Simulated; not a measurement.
# Cost against accuracy in the optics of KBr

Settings are changed, step by step, from a base run on KBr.

Calculated with an electronic-structure code; DFT, PBE, plane-wave PAW, default files, scalar-relativistic, independent-particle optical response without local fields.

Report form: the programs' logs are mostly left out.

## (1) Set-up

Symmetry: Fm-3m, No. 225, cubic system. The conventional cell has a = 6.600 Å, b = 6.600 Å, c = 6.600 Å, α = 90.00°, β = 90.00°, γ = 90.00°. Nearest to Br lie 6 K at 3.30 Å. Nearest to K lie 6 Br at 3.30 Å. Farther neighbours and most contacts between anions are not listed.

As a file:

```cif
data_structure
_symmetry_space_group_name_H-M 'P 1'
_symmetry_Int_Tables_number 1
_cell_length_a 4.6669
_cell_length_b 4.6669
_cell_length_c 4.6669
_cell_angle_alpha 60.000
_cell_angle_beta 60.000
_cell_angle_gamma 60.000
_cell_volume 71.87
loop_
_atom_site_label
_atom_site_type_symbol
_atom_site_fract_x
_atom_site_fract_y
_atom_site_fract_z
_atom_site_occupancy
Br1 Br 0.50000 0.50000 0.50000 1
K2 K 0.00000 0.00000 0.00000 1
```

## (2) Spectrum

The spectrum is a sum over vertical transitions between filled and empty bands at the fixed density, so many empty bands are needed.

Contents of input.yaml:

```yaml
crystal:
  lattice:
    - [0.0, 3.3, 3.3]
    - [3.3, 0.0, 3.3]
    - [3.3, 3.3, 0.0]
  atoms:
    - { symbol: Br, position: [0.5, 0.5, 0.5] }
    - { symbol: K, position: [0.0, 0.0, 0.0] }
kpoints:
  mp_grid: { grid: [6, 6, 6] }
scf:
  occupations: { method: fixed }
hamiltonian:
  xc: pbe
  pseudopotentials: { kind: paw }
output:
  optics:
    e_range: [0, 22]
    de: 0.05
    sigma: 0.1
    nscf_kmesh: { grid: [10, 10, 10] }
    bands: { spectra_wanted_up_to: 22 }
```

Run with:

```
$ dft run input.yaml --threads 4 --pin off --max-ram 8192MiB --backend cpu --events-out ev --progress --plain --runs-dir out
```

It took 6.4 s on 4 threads of Arm Neoverse V1, shared host; peak memory 0.65 GiB; 23 s of CPU time.

Numbers from this step:

```
electronic dielectric constant ε∞, mean over x, y and z (by symmetry where fewer were run) : 2.823
absorption onset, first axis (α over 10⁴ cm⁻¹, or the direct gap if that lies higher)      : 4.435 eV
main peak of Im epsilon, first axis                                                        : 9.244 eV
centre of weight of the strongest loss peak in the window                                  : 11.29 eV
least direct gap on the mesh                                                               : 4.435 eV
bands summed                                                                               : 43
spectra valid up to                                                                        : 31.79 eV
program's estimate of the k-sum error in Im epsilon                                        : 0.42 %
electrons in the f-sum                                                                     : 13.39
```

Table of Im ε, any direction by photon energy; read off at these points:

photon energy (eV), Im ε, any direction and a bar:
```
     4.00       0.00 
     4.50       0.19 #
     5.00       0.61 ####
     5.50       0.84 #####
     6.00       1.11 ######
     6.50       2.95 #################
     7.00       5.03 #############################
     7.50       3.83 ######################
     8.00       2.53 ###############
     8.50       1.85 ###########
     9.00       4.03 #######################
     9.25       5.20 ##############################
     9.50       3.81 ######################
    10.00       3.27 ###################
    10.50       2.03 ############
    11.00       1.04 ######
    11.50       0.65 ####
    12.00       0.92 #####
    12.50       1.10 ######
    13.00       0.58 ###
    13.50       0.23 #
    14.00       0.25 #
    14.40       2.25 #############
    14.50       1.79 ##########
    14.90       2.31 #############
    15.00       2.12 ############
    15.50       0.78 #####
    16.00       0.66 ####
    16.50       0.30 ##
    17.00       0.28 ##
    17.50       0.69 ####
    18.00       1.03 ######
    18.50       1.05 ######
    19.00       0.84 #####
    19.50       0.56 ###
    20.00       1.17 #######
    20.50       1.86 ###########
    20.75       2.34 ##############
    21.00       1.95 ###########
    21.50       1.12 ######
    22.00       1.60 #########
```

## (3) Sum at the mesh points, 9×9×9

How good is the plain sum over mesh points?

Edit input.yaml of step 2 so:

```diff
@@ -20,3 +20,4 @@
     sigma: 0.1
-    nscf_kmesh: { grid: [10, 10, 10] }
+    nscf_kmesh: { grid: [9, 9, 9] }
+    kdotp_interpolation: "off"
     bands: { spectra_wanted_up_to: 22 }
```

Wall time 2.9 s (4 threads); peak memory 0.29 GiB; 9.8 s of CPU time.

Numbers from this step:

| Item | Value |
| --- | --- |
| centre of weight of the strongest loss peak in the window | 11.26 eV |
| spectra valid up to | 31.66 eV |

The sum runs over mesh points 0.18 Å⁻¹ apart with no interpolation, so peaks are partly noise of the mesh and static values carry its error.

The Im ε has structure finer than the step of the table below, so its rows give means over 1 eV, whole bins alone (the curve runs from 0 to 22 eV). Peaks (eV: height): base run 7.0: 5.03, 9.2: 5.20, 12.4: 1.16, 14.4: 2.25, 14.9: 2.31, 20.8: 2.34; sum at the mesh points, 9×9×9 6.2: 2.82, 6.5: 3.80, 6.8: 6.95, 9.4: 5.27, 9.9: 4.51, 14.4: 2.16, 20.9: 2.70.

The runs together. Im ε against photon energy; means over each step:

| photon energy (eV) | base run | sum at the mesh points, 9×9×9 |
| --- | --- | --- |
| 3 | 0 | 0 |
| 4 | 0.0140 | 0.0231 |
| 5 | 0.586 | 0.564 |
| 6 | 1.46 | 1.62 |
| 7 | 4.28 | 4.11 |
| 8 | 2.52 | 2.56 |
| 9 | 3.71 | 3.71 |
| 10 | 3.09 | 3.09 |
| 11 | 1.06 | 1.05 |
| 12 | 0.915 | 0.908 |
| 13 | 0.592 | 0.599 |
| 14 | 0.841 | 0.815 |
| 15 | 1.54 | 1.55 |
| 16 | 0.609 | 0.603 |
| 17 | 0.362 | 0.377 |
| 18 | 0.965 | 0.965 |
| 19 | 0.780 | 0.772 |
| 20 | 1.17 | 1.20 |
| 21 | 1.81 | 1.78 |

ε∞ stays at 2.82, the least direct gap stays at 4.44 eV and the centre of weight of the strongest loss peak stays at 11.3 eV, in 45 % of the base run's time.

## (4) Norm-conserving files

Norm-conserving potentials need a higher cutoff and treat the core region otherwise than PAW, so they check the potentials.

This step: DFT, PBE, plane waves, norm-conserving files, scalar-relativistic, independent-particle optical response without local fields.

input.yaml, the sections that differ from step 3:

```yaml
hamiltonian:
  xc: pbe
  pseudopotentials: { kind: nc }
output:
  optics:
    e_range: [0, 22]
    de: 0.05
    sigma: 0.1
    nscf_kmesh: { grid: [10, 10, 10] }
    bands: { spectra_wanted_up_to: 22 }
# crystal, kpoints, scf: as in step 3
```

It took 12 s on 4 threads; peak memory 0.86 GiB.

This step gave:

| Quantity | Value |
| --- | --- |
| electronic dielectric constant ε∞, mean over x, y and z (by symmetry where fewer were run) | 2.836 |
| main peak of Im epsilon, first axis | 9.245 eV |
| centre of weight of the strongest loss peak in the window | 11.29 eV |
| spectra valid up to | 31.78 eV |
| program's estimate of the k-sum error in Im epsilon | 0.43 % |
| electrons in the f-sum | 13.66 |

The Im ε has structure finer than the step of the table below, so its rows give means over 1 eV, whole bins alone (the curve runs from 0 to 22 eV). Peaks (eV: height): base run 7.0: 5.03, 9.2: 5.20, 12.4: 1.16, 14.4: 2.25, 14.9: 2.31, 20.8: 2.34; norm-conserving files 7.0: 5.03, 9.2: 5.24, 12.4: 1.18, 14.4: 2.29, 14.9: 2.35, 20.8: 2.40.

The runs together. Table of Im ε by photon energy; means over each step:

| photon energy (eV) | base run | norm-conserving files |
| --- | --- | --- |
| 3 | 0 | 0 |
| 4 | 0.0140 | 0.0142 |
| 5 | 0.586 | 0.584 |
| 6 | 1.46 | 1.45 |
| 7 | 4.28 | 4.29 |
| 8 | 2.52 | 2.53 |
| 9 | 3.71 | 3.73 |
| 10 | 3.09 | 3.10 |
| 11 | 1.06 | 1.07 |
| 12 | 0.915 | 0.926 |
| 13 | 0.592 | 0.600 |
| 14 | 0.841 | 0.857 |
| 15 | 1.54 | 1.57 |
| 16 | 0.609 | 0.619 |
| 17 | 0.362 | 0.366 |
| 18 | 0.965 | 0.982 |
| 19 | 0.780 | 0.795 |
| 20 | 1.17 | 1.20 |
| 21 | 1.81 | 1.86 |

ε∞ goes from 2.82 to 2.84, the least direct gap hardly moves (4.435 to 4.435 eV), the onset hardly moves (4.435 to 4.435 eV) and the main peak stays at 9.24 eV, at 1.8 times the base run's time.

## (5) All-electron LAPW

An all-electron basis checks the pseudopotential approximation; it sums at mesh points, without interpolation.

This step: DFT, PBE, all-electron LAPW, scalar-relativistic, independent-particle optical response without local fields.

Edit input.yaml of step 4 so:

```diff
@@ -14,3 +14,3 @@
   xc: pbe
-  pseudopotentials: { kind: nc }
+  pseudopotentials: { kind: all_electron, lapw: {} }
 output:
```

Elapsed: 9.4 s, on 4 threads; peak memory 0.28 GiB; 35 s of CPU time.

Read-outs, printed or worked out from the files:

```
electronic dielectric constant ε∞, mean over x, y and z (by symmetry where fewer were run) : 2.818
centre of weight of the strongest loss peak in the window                                  : 11.32 eV
least direct gap on the mesh                                                               : 4.436 eV
bands summed                                                                               : 60
spectra valid up to                                                                        : 36.04 eV
electrons in the f-sum                                                                     : 14.24
```

The sum runs over mesh points 0.16 Å⁻¹ apart with no interpolation, so peaks are partly noise of the mesh and static values carry its error.

The Im ε has structure finer than the step of the table below, so its rows give means over 1 eV, whole bins alone (the curve runs from 0 to 22 eV). Peaks (eV: height): base run 7.0: 5.03, 9.2: 5.20, 12.4: 1.16, 14.4: 2.25, 14.9: 2.31, 20.8: 2.34; all-electron LAPW 6.8: 4.74, 7.0: 5.32, 8.0: 2.96, 9.3: 5.39, 9.8: 4.22, 10.2: 3.64, 20.6: 2.76.

The runs together. Table of Im ε by photon energy; means over each step:

| photon energy (eV) | base run | all-electron LAPW |
| --- | --- | --- |
| 3 | 0 | 0 |
| 4 | 0.0140 | 0.0169 |
| 5 | 0.586 | 0.642 |
| 6 | 1.46 | 1.27 |
| 7 | 4.28 | 4.37 |
| 8 | 2.52 | 2.51 |
| 9 | 3.71 | 3.73 |
| 10 | 3.09 | 3.08 |
| 11 | 1.06 | 1.06 |
| 12 | 0.915 | 0.918 |
| 13 | 0.592 | 0.597 |
| 14 | 0.841 | 0.844 |
| 15 | 1.54 | 1.51 |
| 16 | 0.609 | 0.638 |
| 17 | 0.362 | 0.358 |
| 18 | 0.965 | 0.978 |
| 19 | 0.780 | 0.790 |
| 20 | 1.17 | 1.13 |
| 21 | 1.81 | 1.84 |

ε∞ stays at 2.82, the least direct gap stays at 4.44 eV and the centre of weight of the strongest loss peak stays at 11.3 eV, at 1.5 times the base run's time. This run lacks the estimate for the higher bands; the summed bands alone gave 2.82 in the other. Part of this change is the error of a sum at mesh points without interpolation, not the method.

## (6) Cost and result

Times are for 4 threads of Arm Neoverse V1, shared host. The runs compared:

| no. | run | electronic dielectric constant ε∞, mean over x, y and z (by symmetry where fewer were run) | centre of weight of the strongest loss peak in the window (eV) | least direct gap on the mesh (eV) | time | memory (GiB) |
| --- | --- | --- | --- | --- | --- | --- |
| 1 | spectrum | 2.823 | 11.29 | 4.435 | 6.4 s | 0.65 |
| 2 | sum at the mesh points, 9×9×9 (k not converged) | 2.823 | 11.26 | 4.435 | 2.9 s | 0.29 |
| 3 | norm-conserving files | 2.836 | 11.29 | 4.435 | 12 s | 0.86 |
| 4 | all-electron LAPW (k not converged) | 2.818 | 11.32 | 4.436 | 9.4 s | 0.28 |

## (7) What came out

* electronic dielectric constant ε∞, mean over x, y and z (by symmetry where fewer were run) (independent particles): 2.82
* absorption onset, first axis (α over 10⁴ cm⁻¹, or the direct gap if that lies higher): 4.44 eV
* main peak of Im epsilon, first axis: 9.24 eV
* centre of weight of the strongest loss peak in the window, first axis: 11.3 eV

In words: ε∞ changes by under 1 % in “norm-conserving files”, “all-electron LAPW” and “sum at the mesh points, 9×9×9”. Absorption passes 10⁴ cm⁻¹ from the direct gap on, 4.44 eV, in the ultraviolet, so the visible is passed. Excitons and phonon-assisted transitions are missing, and so are local fields; PBE gaps are as a rule too small, which pulls the onset down and ε∞ up. In the base run ε includes the program's bounded estimate of what the bands above those summed add.

[Logs are printed without paths, hosts, clocks, repeated set-up lines and the standing remarks that a program may print on its own settings, such as how far it seeks lower states.]

[Hosts, paths, dates, database ids (printed as entryN), source tags and the programs' standing remarks are cut or masked in the printed files.]
